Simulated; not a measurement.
# BP: B_T against temperature, fitted and tested on a withheld row

System: BP, 1 B and 1 P in the cell, space group F-43m. Cell as run: a = 3.187, b = 3.187, c = 3.187 Å, angles 60.0, 60.0, 60.0°, 2 atoms. From the study “Quasi-harmonic thermodynamics of BP (F-43m)”.

Method: DFT PBE+D3(BJ), scalar-relativistic, plane waves, PAW. Settings shared by all rows: cutoff 487.2 eV, 12×12×12 k-mesh, fixed occupations, menu sort level, 4×4×4 q-mesh. The program's warnings: phonon interpolation lacks quadrupole term and thermal expansion settings.

Quasi-harmonic; a, b, c are the run's own cell vectors.

Computed values, one withheld:

```
temperature (K)  B_T (GPa)
              0     167.12
             50     167.11
            100     167.08
            150     166.96
            200     166.74
            250     166.41
         298.15     166.02
            300     166.00
            350     165.54
            400     165.04
            450     164.51
            500          ?
            550     163.41
            600     162.84
            650     162.27
            700     161.68
            750     161.10
            800     160.50
```

What B_T should the row at temperature = 500 K hold? Fit a suitable law to the other rows.

**Law.** Once most modes are excited, both the growth of the volume and the vibrations' own part of the curvature go almost in proportion to T, so B_T is close to a straight line. Only rows from 300 K up are used. In symbols, B_T = c0 + c1 τ, τ = T/100 K, with B_T in GPa.

**Fit.** Least squares on 10 rows: the means are 5.55 for τ and 163.289 for the value; the sums about the means are Sxx = 27.225 and Sxy = -30.1345. So c1 = Sxy/Sxx = -1.1069 and c0 = 163.289 − c1 × 5.55 = 169.432.

```csv
temperature (K),τ,computed,fit,computed − fit
300,3,166.00,166.111,-0.111
350,3.5,165.54,165.558,-0.018
400,4,165.04,165.004,0.036
450,4.5,164.51,164.451,0.059
550,5.5,163.41,163.344,0.066
600,6,162.84,162.791,0.049
650,6.5,162.27,162.237,0.033
700,7,161.68,161.684,-0.004
750,7.5,161.10,161.130,-0.030
800,8,160.50,160.577,-0.077
```

The modulus falls by 1.11 GPa for each 100 K, 0.67 % of its value at 300 K.

**Prediction.** At temperature = 500 K, τ = 5, so the law predicts 163.897 GPa. The computed value is 163.97 GPa, 0.073 above the prediction (under 0.1 % of it). The row lies between fitted rows, so this is an interpolation. The miss is 1.3 times the rms residual of the fit, 0.057.

The run (DFPT phonons and thermal expansion, PBE+D3(BJ), BP, 2 atoms, k-mesh 12×12×12, cutoff 487.2 eV, q-mesh 4×4×4) took 4.2 min on 4 threads of Arm Neoverse V2, shared host.

[Logs are printed without paths, hosts, clocks, repeated set-up lines and the standing remarks that a program may print on its own settings, such as how far it seeks lower states.]

[Hosts, paths, dates, database ids (printed as entryN), source tags and the programs' standing remarks are cut or masked in the printed files.]

[A step with changed settings may run another functional than the one named; its input shows which.]

[Pressures of single members of a volume series are the stress at the run's cutoff; with an incomplete basis they can lie off −dE/dV of the same runs, and they are not shown converged.]
